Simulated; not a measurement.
**Magnetic state of FeBiO3 from several starts**

Aim: find out whether FeBiO3 carries moments, and which collinear order costs least.

Program: an electronic-structure code. Level of theory: PBEsol with U = 4.5 eV on Fe d; plane-wave spin-polarised DFT, collinear, default PAW files, self-consistent single point. Results are calculated unless marked as measured.

## (1) The starting structure

Symmetry: R-3m, No. 166, trigonal system. Conventional cell: a = 5.569 Å, b = 5.569 Å, c = 6.893 Å, α = 90.00°, β = 90.00°, γ = 120.00°. Nearest to Fe lie 6 O at 1.98 Å. Bi has 12 O at 2.78 to 2.80 Å nearest. Nearest to O lie 2 Fe at 1.98 Å and 4 Bi at 2.78 to 2.80 Å. Farther neighbours and most contacts between anions are not listed.

## (2) Order 1, typed as ferro +

The first start has every moment pointing the same way.

Input file input.yaml:

```yaml
crystal:
  lattice:
    - [2.7847143978, 1.6077556072, 2.2975621059]
    - [-2.7847143978, 1.6077556072, 2.2975621059]
    - [0.0, -3.2155112143, 2.2975621059]
  atoms:
    - { symbol: Fe, position: [0.5, 0.5, 0.5], spin: 4.0 }
    - { symbol: Bi, position: [0.0, 0.0, 0.0] }
    - { symbol: O, position: [0.0, 0.5, 0.5] }
    - { symbol: O, position: [0.5, 0.0, 0.5] }
    - { symbol: O, position: [0.5, 0.5, 0.0] }
magnetization:
  spin_polarized: true
kpoints:
  mp_grid: { grid: [6, 6, 6] }
hamiltonian:
  xc: pbesol
  hubbard:
    sites: [{ species: Fe, l: d, u_eff: 4.5 }]
    projectors: ortho-atomic
scf:
  occupations: { method: fermi_dirac, width: 0.05 }
checkpoint:
  write: ground.run
  compress: false
  write_wavefunctions: false
  write_every: 100000
```

The run is started by

```sh
$ dft run input.yaml --threads 8 --pin off --max-ram 15360MiB --backend cpu --events-out ev --progress --plain --runs-dir out
```

Numbers of over 12 decimals in the logs are rounded to 6 here.

The log of the run:

```text
Engine: dft, aarch64-unknown-linux-gnu
Pseudopotentials: kind: paw
Pseudopotential: Fe, paw, valence charge 16, recommended cutoff 420 eV (normal), Fe.paw
Pseudopotential: Bi, paw, valence charge 15, recommended cutoff 420 eV (normal), Bi.paw
Pseudopotential: O, paw, valence charge 6, recommended cutoff 420 eV (normal), O.paw
Functional definition: PBEsol
  exchange = pbesol_x
  correlation = pbesol_c
Crystal: 5 atoms, lattice volume = 61.719 Å³
Basis set: ecut = 420 eV, 1213 PW (Γ)
Bands: 32, of which v1, the nominal top of the filled ones, is band 25 counted from 1 (24 counted from 0)
Symmetry: 12 space group operations
Space group: R-3m (ITA 166), of the structure as read, at distance tolerance 4.0e-5 Å
Magnetic group: BNS 166.97 (UNI 1327), of the structure as read, at distance tolerance 4.0e-5 Å
k-points: 32 of 216
Non-local potential: Fe, projectors of the file, l = 0: 3, l = 1: 2, l = 2: 3, l = 3: 1
Non-local potential: Bi, projectors of the file, l = 0: 2, l = 1: 2, l = 2: 2, l = 3: 2
Non-local potential: O, projectors of the file, l = 0: 2, l = 1: 2, l = 2: 1
PAW form: soft (Blöchl's): semilocal exchange-correlation on the pseudo side does not see the compensation charge
PAW frozen core: Fe, regenerated for the run's functional, and the local potential with it (the file was generated under x = pbe(κ = 0.804, μ = 0.219515), c = pbe(β = 0.066725))
PAW frozen core: Bi, regenerated for the run's functional, and the local potential with it (the file was generated under x = pbe(κ = 0.804, μ = 0.219515), c = pbe(β = 0.066725))
PAW frozen core: O, regenerated for the run's functional, and the local potential with it (the file was generated under x = pbe(κ = 0.804, μ = 0.219515), c = pbe(β = 0.066725))
PAW one-centre angular grid: Fe, 590 points (default); XC on 64 Gauss nodes
PAW one-centre angular grid: Bi, 590 points (default); XC on 64 Gauss nodes
PAW one-centre angular grid: O, 110 points (default); XC on 64 Gauss nodes
Initial density: superposition of atomic densities (chi_scale 0.1, normalization cell, long waves kept (reshape's long-wave potential 0.01 eV rms))
Starting moments: Σ|m| = 4 μB on 1 of 5 sites
Initial wavefunctions: pseudopotential atomic-orbital guess
Functional: x = pbesol(κ = 0.804, μ = 0.123457), c = pbesol(β = 0.046)
SCF iter   1: F=—  HF=-18369.370171 eV  |F-HF|=—  |Δ(HF+E_count)|=         —  Δρ=8.05e-2 (↑4.02e-2 ↓8.05e-2)  dr2=9.37e0  dr2_m=3.28e-1  M=3.786 μB ∫|m|=3.790 μB  β_m=0.30  ethr=3.10e-3  ⟨swp⟩=5.5  Hψ=7646  notcnv=0
preconditioner: auto → Kerker (q_TF=auto, 2.625 Å⁻¹)  [metal: Δε(μ)=0.012 eV  Ē_g=15.419 eV  σ=0.050 eV  W_gap=0.06  n_scr=18 (ndim 8)  ℏωp=30.3 eV  f_vac=0.000  D(μ)=1.92/eV (n_scr^D=18)]
spin=Collinear: Kerker preconditioning applied to the charge; magnetization (m = ρ↑ − ρ↓) channel mixes plain (no charge-response kernel on spin).
SCF iter   2: F=—  HF=-18368.539406 eV  |F-HF|=—  |Δ(HF+E_count)|=   8.31e-1  Δρ=4.04e-2 (↑3.50e-2 ↓4.04e-2)  dr2=1.58e0  dr2_m=5.02e-1  M=4.620 μB ∫|m|=4.620 μB  β_m=1.00  ethr=3.10e-3  ⟨swp⟩=3.0  Hψ=4650  notcnv=0  defer=85
SCF iter   3: F=—  HF=-18368.372643 eV  |F-HF|=—  |Δ(HF+E_count)|=   1.67e-1  Δρ=1.94e-2 (↑1.79e-2 ↓1.94e-2)  dr2=8.05e-1  dr2_m=2.85e-2  M=4.774 μB ∫|m|=4.774 μB  β_m=1.00  ethr=3.10e-3  ⟨swp⟩=2.0  Hψ=2690  notcnv=0  defer=82
SCF iter   4: F=—  HF=-18368.469317 eV  |F-HF|=—  |Δ(HF+E_count)|=   9.67e-2  Δρ=1.38e-2 (↑1.05e-2 ↓1.38e-2)  dr2=2.69e-1  dr2_m=5.81e-3  M=4.678 μB ∫|m|=4.680 μB  β_m=0.30  ethr=1.64e-3  ⟨swp⟩=2.5  Hψ=3256  notcnv=0  defer=82
SCF iter   5: F=—  HF=-18368.572426 eV  |F-HF|=—  |Δ(HF+E_count)|=   1.03e-1  Δρ=1.97e-2 (↑5.16e-3 ↓1.97e-2)  dr2=2.48e-1  dr2_m=5.11e-2  M=4.896 μB ∫|m|=4.897 μB  β_m=1.00  ethr=5.49e-4  ⟨swp⟩=3.0  Hψ=4022  notcnv=0  defer=72
SCF iter   6: F=—  HF=-18368.584382 eV  |F-HF|=—  |Δ(HF+E_count)|=   1.20e-2  Δρ=5.15e-3 (↑5.00e-3 ↓5.15e-3)  dr2=6.23e-2  dr2_m=6.11e-4  M=4.904 μB ∫|m|=4.904 μB  β_m=1.00  ethr=5.06e-4  ⟨swp⟩=2.0  Hψ=2862  notcnv=0  defer=72
SCF iter   7: F=—  HF=-18368.637396 eV  |F-HF|=—  |Δ(HF+E_count)|=   5.30e-2  Δρ=1.99e-3 (↑1.99e-3 ↓1.62e-3)  dr2=3.11e-3  dr2_m=6.20e-4  M=4.899 μB ∫|m|=4.900 μB  β_m=0.30  ethr=1.27e-4  ⟨swp⟩=2.1  Hψ=3324  notcnv=0  defer=70
Mixer restart at iter 7: flushing history
spin-set hold released at iteration 7 (site moments contracting): the magnetisation degrees of freedom join the quasi-Newton model from the next iteration; the mixer history was flushed
SCF iter   8: F=—  HF=-18368.671020 eV  |F-HF|=—  |Δ(HF+E_count)|=   3.36e-2  Δρ=1.58e-3 (↑1.58e-3 ↓1.57e-3)  dr2=3.82e-3  dr2_m=4.54e-4  M=4.913 μB ∫|m|=4.915 μB  β_m=0.65  ethr=6.35e-6  ⟨swp⟩=2.0  Hψ=3436  notcnv=0  defer=70
SCF iter   9: F=—  HF=-18368.710536 eV  |F-HF|=—  |Δ(HF+E_count)|=   3.95e-2  Δρ=2.27e-3 (↑2.15e-3 ↓2.27e-3)  dr2=5.54e-3  dr2_m=4.92e-4  M=4.948 μB ∫|m|=4.949 μB  β_m=0.56  ethr=6.35e-6  ⟨swp⟩=2.0  Hψ=3911  notcnv=0  defer=70
SCF iter  10: F=—  HF=-18368.709360 eV  |F-HF|=—  |Δ(HF+E_count)|=   1.18e-3  Δρ=6.76e-4 (↑6.76e-4 ↓5.55e-4)  dr2=1.64e-4  dr2_m=1.34e-4  M=4.949 μB ∫|m|=4.950 μB  β_m=0.71  ethr=6.35e-6  ⟨swp⟩=2.0  Hψ=4021  notcnv=0  defer=70
SCF iter  11: F=—  HF=-18368.709572 eV  |F-HF|=—  |Δ(HF+E_count)|=   2.13e-4  Δρ=3.21e-4 (↑1.37e-4 ↓3.21e-4)  dr2=4.70e-5  dr2_m=1.43e-5  M=4.948 μB ∫|m|=4.949 μB  β_m=0.82  ethr=3.36e-7  ⟨swp⟩=2.0  Hψ=3453  notcnv=0  defer=70
SCF iter  12: F=—  HF=-18368.709593 eV  |F-HF|=—  |Δ(HF+E_count)|=   2.02e-5  Δρ=1.36e-4 (↑1.36e-4 ↓6.89e-5)  dr2=1.35e-5  dr2_m=2.14e-6  M=4.949 μB ∫|m|=4.951 μB  β_m=0.77  ethr=9.59e-8  ⟨swp⟩=2.0  Hψ=2877  notcnv=0  defer=70
SCF iter  13: F=—  HF=-18368.709592 eV  |F-HF|=—  |Δ(HF+E_count)|=   6.96e-7  Δρ=2.73e-5 (↑2.73e-5 ↓1.24e-5)  dr2=2.28e-7  dr2_m=1.23e-7  M=4.949 μB ∫|m|=4.951 μB  β_m=0.88  ethr=2.75e-8  ⟨swp⟩=2.0  Hψ=3465  notcnv=0  defer=70
SCF iter  14: F=—  HF=-18368.709592 eV  |F-HF|=—  |Δ(HF+E_count)|=   2.59e-7  Δρ=8.45e-6 (↑4.00e-6 ↓8.45e-6)  dr2=1.14e-7  dr2_m=6.12e-9  M=4.949 μB ∫|m|=4.951 μB  β_m=0.92  ethr=2.04e-10  ⟨swp⟩=2.8  Hψ=4468  notcnv=0
SCF iter  15: F=-18368.709592 eV  HF=-18368.709592 eV  |F-HF|=1.54e-9  |Δ(HF+E_count)|=   1.04e-8  Δρ=1.12e-6 (↑7.90e-7 ↓1.12e-6)  dr2=3.54e-9  dr2_m=1.12e-10  M=4.949 μB ∫|m|=4.951 μB  ethr=2.04e-10  ⟨swp⟩=2.0  Hψ=3834  notcnv=0
SCF 1 converged in 15 iterations: F = -18368.709592 eV  dr2 = 3.54e-9
  greatest PAW one-centre occupation: 1.002 electrons in one spin orbital (limit 2), on the Fe atom at site 0 (counted from 0), in its partial waves of l = 1
SCF converged after 15 iterations
Magnetization: 4.9493 μB (26.9747 up, 22.0253 down)
Absolute magnetization: 4.9509 μB (∫|ρ↑−ρ↓|, with the PAW one-centre terms)
Spin contamination: 0.0196 ħ² per cell (⟨S²⟩ above its minimum at these occupations)
Per-site moments (μB) at R_I (Å): [(3.935152, 0.815100), (0.00916505, 1.148695), (0.186508, 0.815100), (0.186508, 0.815100), (0.186508, 0.815100)]
Free energy (F): -18368.709592 eV
Harris-Foulkes:  -18368.709592 eV  (|F-HF|=1.54e-9)
Internal energy: -18368.703233 eV  (E = F + TS)
E sigma→0 (E₀):  -18368.706413 eV
Entropy (-TS):   -0.006359 eV (-1.272 meV/atom)
Fermi energy:    12.767471 eV
--- Per-component energies (eV) ---
  E_band       = -379.220753
  E_kinetic    = 1153.227901
  E_local      = -4859.545439  (includes V_loc(G=0)·N_el)
  E_nonlocal   = 936.895477
  E_hartree    = 1828.779159
  E_xc         = -482.147327
  E_vxc        = -570.778149  (∫ρ·V_xc dr)
  E_hubbard    = 1.639614  (on-site DFT+U / exact-exchange correction)
  E_vhub       = -9.941886  (the Hubbard potential's part of the band-sum identity)
  E_paw        = -12299.032932  (= ΣΔE_a)
  E_vpaw       = -686.646999  (= ΣTr[D̂ρ^β])
  E_aug_tail   = 0.007559  (compensation charges beyond the density's cutoff)
  E_ewald      = -4648.902063
  E_core_change = 0.374818  (= ΣΔE_core)
  E_smearing   = -0.006359  (= −TS)
  E_closure    = 0.000000  (closes the sum)
  Σ components = -18368.709592   (vs F -18368.709592, Δ=0.00e0)
Occupation matrices written to <dir>
```

Wall time 2.5 s (8 threads of Arm Neoverse V2, shared host); peak memory 0.46 GiB.

Site moment by atom:

```
atom  site moment (μB)
 Fe1              3.94
 Bi2              0.01
  O3              0.19
  O4              0.19
  O5              0.19
```

The run ends ferromagnetic, with moments up to 3.94 μB.

## (3) Start 2: antiferro q=(1/2,1/2,1/2) +−

Wavevectors q are in fractions of the reciprocal vectors of the first cell as typed.

Opposed moments come next; the k mesh has the same density, so that energies compare.

To compare like with like, the orbital state of the lowest run so far is carried over.

The cell is doubled to 10 atoms to hold this order.

Input file input.yaml:

```yaml
crystal:
  lattice:
    - [5.5694287956, 3.2155112144, 4.5951242118]
    - [0.0, 3.2155112144, 4.5951242118]
    - [2.7847143978, -1.6077556071, 4.5951242118]
  atoms:
    - { symbol: Fe, position: [0.75, 0.5, 0.5], spin: 4.0 }
    - { symbol: Fe, position: [0.25, 0.5, 0.5], spin: -4.0 }
    - { symbol: Bi, position: [0.0, 0.0, 0.0] }
    - { symbol: Bi, position: [0.5, 0.0, 0.0] }
    - { symbol: O, position: [0.5, 0.5, 0.5] }
    - { symbol: O, position: [0.0, 0.5, 0.5] }
    - { symbol: O, position: [0.0, 0.0, 0.5] }
    - { symbol: O, position: [0.5, 0.0, 0.5] }
    - { symbol: O, position: [0.0, 0.5, 0.0] }
    - { symbol: O, position: [0.5, 0.5, 0.0] }
magnetization:
  spin_polarized: true
kpoints:
  mp_grid: { grid: [3, 6, 6] }
hamiltonian:
  xc: pbesol
  hubbard:
    occupation_matrices:
      a0_more:
        matrix:
          - [0.9974, 0.0, 0.0, 0.0, 0.0]
          - [0.0, 0.9926, 0.0, 0.0, 0.0035]
          - [0.0, 0.0, 0.9926, 0.0035, 0.0]
          - [0.0, 0.0, 0.0035, 0.9951, 0.0]
          - [0.0, 0.0035, 0.0, 0.0, 0.9951]
      a0_less:
        matrix:
          - [0.1091, 0.0, 0.0, 0.0, 0.0]
          - [0.0, 0.2292, 0.0, 0.0, -0.0841]
          - [0.0, 0.0, 0.2292, -0.0841, 0.0]
          - [0.0, 0.0, -0.0841, 0.1679, 0.0]
          - [0.0, -0.0841, 0.0, 0.0, 0.1679]
    sites:
      - { site: 0, l: d, u_eff: 4.5, starting_ns: [{ spin: up, occupation_matrix: a0_more }, { spin: down, occupation_matrix: a0_less }] }
      - { site: 1, l: d, u_eff: 4.5, starting_ns: [{ spin: up, occupation_matrix: a0_less }, { spin: down, occupation_matrix: a0_more }] }
    projectors: ortho-atomic
scf:
  occupations: { method: fermi_dirac, width: 0.05 }
  lower_state_search: "off"
checkpoint:
  write: ground.run
  compress: false
  write_wavefunctions: false
  write_every: 100000
```

The log of the run:

```text
[...]
Crystal: 10 atoms, lattice volume = 123.438 Å³
Basis set: ecut = 420 eV, 2421 PW (Γ)
Bands: 64, of which v1, the nominal top of the filled ones, is band 49 counted from 1 (48 counted from 0)
Symmetry: 12 space group operations
[...]
k-points: 16 of 108
[...]
Starting moments: Σ|m| = 8 μB on 2 of 10 sites
Starting magnetic order: antiferromagnet; a translation exchanges its spin sublattices: spin-degenerate at every k-point
[...]
SCF iter   1: F=—  HF=-36739.273982 eV  |F-HF|=—  |Δ(HF+E_count)|=         —  Δρ=4.89e-2 (↑4.89e-2 ↓4.89e-2)  dr2=1.25e1  dr2_m=1.33e-1  M=0.000 μB ∫|m|=7.303 μB  β_m=1.00  ethr=3.10e-3  ⟨swp⟩=5.8  Hψ=3604  notcnv=0  defer=10
[...]
spin=Collinear: Resta preconditioning applied to the charge; magnetization (m = ρ↑ − ρ↓) channel mixes plain (no charge-response kernel on spin).
SCF iter   2: F=—  HF=-36738.034752 eV  |F-HF|=—  |Δ(HF+E_count)|=    1.24e0  Δρ=3.78e-2 (↑3.78e-2 ↓3.78e-2)  dr2=2.30e0  dr2_m=1.11e0  M=0.000 μB ∫|m|=8.436 μB  β_m=1.00  ethr=3.10e-3  ⟨swp⟩=3.0  Hψ=2274  notcnv=0  defer=63
[...]
SCF iter  13: F=-36738.108171 eV  HF=-36738.108171 eV  |F-HF|=1.22e-8  |Δ(HF+E_count)|=   4.41e-8  Δρ=6.87e-6 (↑6.87e-6 ↓6.87e-6)  dr2=6.11e-8  dr2_m=2.73e-8  M=0.000 μB ∫|m|=8.556 μB  ethr=1.02e-10  ⟨swp⟩=2.0  Hψ=3071  notcnv=0
SCF 1 converged in 13 iterations: F = -36738.108171 eV  dr2 = 6.11e-8
[...]
SCF converged after 13 iterations
Magnetization: 0.0000 μB (49.0000 up, 49.0000 down)
Absolute magnetization: 8.5602 μB (∫|ρ↑−ρ↓|, with the PAW one-centre terms)
[...]
Per-site moments (μB) at R_I (Å): [(3.800087, 0.815100), (-3.800087, 0.815100), (-3.381385751269958e-16, 1.148695), (3.397164355278894e-16, 1.148695), (-3.7991782846039317e-17, 0.815100), (8.204416652975862e-17, 0.815100), (9.23354356675529e-17, 0.815100), (-6.002616765260819e-17, 0.815100), (9.335394275729337e-17, 0.815100), (-6.7515021675983e-17, 0.815100)]
Free energy (F): -36738.108171 eV
[...]
Internal energy: -36738.107996 eV  (E = F + TS)
E sigma→0 (E₀):  -36738.108083 eV
Entropy (-TS):   -0.000175 eV (-0.017 meV/atom)
Fermi energy:    11.700223 eV
[...]
--- Specified on-site occupations, and those of the state reported ---
  electrons in the specified blocks: 11.7522 specified, 11.9043 found
  site 0 (l=d) ↓: largest change of an orbital's occupation 0.0620; electrons 0.9033 specified, 0.9910 found; spectral distance 0.0901
  site 1 (l=d) ↑: largest change of an orbital's occupation 0.0620; electrons 0.9033 specified, 0.9910 found; spectral distance 0.0901
[...]
Occupation matrices written to <dir>
```

It took 2.1 s on 8 threads; peak memory 0.79 GiB; 13 s of CPU time.

Site moment by atom:

```
atom  site moment (μB)
 Fe1              3.80
 Fe2             -3.80
 Bi3              0.00
 Bi4              0.00
  O5              0.00
  O6              0.00
  O7              0.00
  O8              0.00
  O9              0.00
 O10              0.00
```

The run ends antiferromagnetic, with moments up to 3.80 μB, 68.9 meV an atom below the first run in free energy.

## (4) Order 3, typed as antiferro q=(0,1/2,1/2) +−

The density is converged from the given moments; the state reached depends on that start.

To compare like with like, the orbital state of the lowest run so far is carried over.

This order needs a doubled cell of 10 atoms.

This run holds the same structure in another cell (a 7.904 → 3.952 Å, b 5.608 → 7.904 Å, α 59.5 → 44.8°, β 44.8 → 89.4°, γ 44.8 → 89.6°).

Input file input.yaml:

```yaml
crystal:
  lattice:
    - [2.7847143978, 1.6077556072, 2.2975621059]
    - [-5.5694287956, 3.2155112144, 4.5951242118]
    - [-2.7847143978, -1.6077556071, 4.5951242118]
  atoms:
    - { symbol: Fe, position: [0.5, 0.0, 0.5], spin: 4.0 }
    - { symbol: Fe, position: [0.5, 0.5, 0.5], spin: -4.0 }
    - { symbol: Bi, position: [0.0, 0.0, 0.0] }
    - { symbol: Bi, position: [0.0, 0.5, 0.0] }
    - { symbol: O, position: [0.0, 0.0, 0.5] }
    - { symbol: O, position: [0.0, 0.5, 0.5] }
    - { symbol: O, position: [0.5, 0.75, 0.5] }
    - { symbol: O, position: [0.5, 0.25, 0.5] }
    - { symbol: O, position: [0.5, 0.25, 0.0] }
    - { symbol: O, position: [0.5, 0.75, 0.0] }
magnetization:
  spin_polarized: true
kpoints:
  mp_grid: { grid: [6, 3, 6] }
hamiltonian:
  xc: pbesol
  hubbard:
    occupation_matrices:
      a0_more:
        matrix:
          - [0.9969, 0.0, 0.0, 0.0, 0.0]
          - [0.0, 0.989, 0.0, 0.0, 0.0056]
          - [0.0, 0.0, 0.989, 0.0056, 0.0]
          - [0.0, 0.0, 0.0056, 0.9931, 0.0]
          - [0.0, 0.0056, 0.0, 0.0, 0.9931]
      a0_less:
        matrix:
          - [0.0971, 0.0, 0.0, 0.0, 0.0]
          - [0.0, 0.2667, 0.0, 0.0, -0.1189]
          - [0.0, 0.0, 0.2667, -0.1189, 0.0]
          - [0.0, 0.0, -0.1189, 0.1802, 0.0]
          - [0.0, -0.1189, 0.0, 0.0, 0.1802]
    sites:
      - { site: 0, l: d, u_eff: 4.5, starting_ns: [{ spin: up, occupation_matrix: a0_more }, { spin: down, occupation_matrix: a0_less }] }
      - { site: 1, l: d, u_eff: 4.5, starting_ns: [{ spin: up, occupation_matrix: a0_less }, { spin: down, occupation_matrix: a0_more }] }
    projectors: ortho-atomic
scf:
  occupations: { method: fermi_dirac, width: 0.05 }
  lower_state_search: "off"
checkpoint:
  write: ground.run
  compress: false
  write_wavefunctions: false
  write_every: 100000
```

The log of the run:

```text
[...]
Crystal: 10 atoms, lattice volume = 123.438 Å³
Basis set: ecut = 420 eV, 2421 PW (Γ)
Bands: 64, of which v1, the nominal top of the filled ones, is band 49 counted from 1 (48 counted from 0)
Symmetry: 4 space group operations
[...]
k-points: 40 of 108
[...]
Starting moments: Σ|m| = 8 μB on 2 of 10 sites
[...]
Free energy (F): -36737.913241 eV
[...]
Internal energy: -36737.907556 eV  (E = F + TS)
E sigma→0 (E₀):  -36737.910399 eV
Entropy (-TS):   -0.005685 eV (-0.569 meV/atom)
Fermi energy:    12.123899 eV
[...]
--- Specified on-site occupations, and those of the state reported ---
  electrons in the specified blocks: 11.9040 specified, 11.8656 found
[...]
Occupation matrices written to <dir>
[key lines of the parts left out:]
SCF converged after 14 iterations
Magnetization: 0.0000 μB (49.0000 up, 49.0000 down)
```

It took 4.5 s on 8 threads; peak memory 0.99 GiB; 32 s of CPU time.

Site moment by atom:

```
atom  site moment (μB)
 Fe1              3.83
 Fe2             -3.83
 Bi3              0.00
 Bi4              0.00
  O5              0.14
  O6             -0.14
  O7              0.00
  O8              0.00
  O9              0.00
 O10              0.00
```

The run ends antiferromagnetic, with moments up to 3.83 μB, 49.4 meV an atom below the first run in free energy.

(Continued in part 2 of 2.)

[Logs and program files are shortened in this print: banners, set-up blocks, solver, clock and traceback lines can be left out without a mark of their own.]

[Logs are printed without paths, hosts, clocks, repeated set-up lines and the standing remarks that a program may print on its own settings, such as how far it seeks lower states.]

[Hosts, paths, dates, database ids (printed as entryN), source tags and the programs' standing remarks are cut or masked in the printed files.]

[Where a cell is said to come from a database of computed structures, the database is the Materials Project.]
